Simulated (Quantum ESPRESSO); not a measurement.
Consider Sc3InN (Pm-3m).

```
CELL_PARAMETERS angstrom
4.44820 0.00000 0.00000
0.00000 4.44820 0.00000
0.00000 0.00000 4.44820
ATOMIC_POSITIONS crystal
In 0.00000 0.00000 0.00000
Sc 0.50000 0.00000 0.50000
Sc 0.00000 0.50000 0.50000
Sc 0.50000 0.50000 0.00000
N 0.50000 0.50000 0.50000
```

Absorber: atom 1, with 12 Sc at 3.15 Å (cuboctahedral, site symmetry m-3m). Method: Quantum ESPRESSO XSpectra, PBEsol, excited-electron core hole (neutral cell), 10-atom cell with 6.3 Å between holes, 5×5×5 k points, dipole transitions, Lorentzian half width 3.96 eV (not a setting of the program: the run's 0.4 eV curve was folded afterwards with a further Lorentzian).

**Question.** Predict the near-edge structure at the In K edge.

Main maxima up to 30 eV above the zero (height): 9.7 eV (1.29) and 25.5 eV (1.22). A K edge sees empty p states on the absorber. 

The In K spectrum (energy from the energy zero of the input (xe0, at the border of filled and empty states); intensity scaled to a mean of 1 over the first 20 eV; folded afterwards to Lorentzian half width 3.96 eV; the points at xe0, where the cut of filled states can leave a spike, are interpolated):

| E (eV) | intensity |
| --- | --- |
| -2.00 | 0.35 |
| -1.25 | 0.40 |
| -0.50 | 0.46 |
| 0.25 | 0.53 |
| 1.00 | 0.61 |
| 1.75 | 0.68 |
| 2.50 | 0.77 |
| 3.25 | 0.85 |
| 4.00 | 0.93 |
| 4.75 | 1.00 |
| 5.50 | 1.06 |
| 6.25 | 1.12 |
| 7.00 | 1.17 |
| 7.75 | 1.22 |
| 8.50 | 1.26 |
| 9.25 | 1.28 |
| 10.00 | 1.28 |
| 10.75 | 1.26 |
| 11.50 | 1.22 |
| 12.25 | 1.16 |
| 13.00 | 1.10 |
| 13.75 | 1.04 |
| 14.50 | 0.99 |
| 15.25 | 0.95 |
| 16.00 | 0.92 |
| 16.75 | 0.90 |
| 17.50 | 0.89 |
| 18.25 | 0.89 |
| 19.00 | 0.90 |
| 19.75 | 0.92 |
| 20.50 | 0.96 |
| 21.25 | 1.00 |
| 22.00 | 1.05 |
| 22.75 | 1.10 |
| 23.50 | 1.15 |
| 24.25 | 1.19 |
| 25.00 | 1.21 |
| 25.75 | 1.22 |
| 26.50 | 1.21 |
| 27.25 | 1.19 |
| 28.00 | 1.16 |
| 28.75 | 1.12 |
| 29.50 | 1.09 |
| 30.25 | 1.05 |
| 31.00 | 1.02 |
| 31.75 | 0.98 |

The holes are only 6.3 Å apart, so the shape is probably not converged with cell size; no larger cell was run here. Lifetime broadening is put in by hand, and intensities beyond about 20 eV depend on it and on the partial waves. The structure is a published determination, not relaxed.

Measured cost of the runs behind these results (PBEsol, Sc3InN, cutoff 50 Ry), all on 4 MPI ranks of AMD EPYC 9R45 (Zen 5), shared host:

| program | run | atoms | k-mesh | core hole | wall time |
| --- | --- | --- | --- | --- | --- |
| Quantum ESPRESSO's pw.x | SCF | 5 | 6×6×6 | – | 14 s |
| Quantum ESPRESSO's pw.x | SCF | 10 | 6×6×6 | XCH | 46 s |
| Quantum ESPRESSO's xspectra.x | absorption spectrum | 10 | 5×5×5 | XCH | 66 s |

Each time is that of one step. Some steps read the files of earlier runs, which need not all be listed here.

[Banner, clock and machine lines of the logs are left out without a mark of their own.]

[Logs are printed without paths, hosts, clocks, repeated set-up lines and the standing remarks that a program may print on its own settings, such as how far it seeks lower states.]

[Hosts, paths, dates, database ids (printed as entryN), source tags and the programs' standing remarks are cut or masked in the printed files.]

[Lists of maxima count a maximum above −3 eV only where it reaches 4 % of the highest in the window and stands out from its surroundings by 2 % of it (1.5 % where it reaches 55 %); shoulders and weaker maxima are passed over, and of the rest the first, up to two pre-edge ones and the few strongest are named.]

[This study's Quantum ESPRESSO runs used version 7.5.]
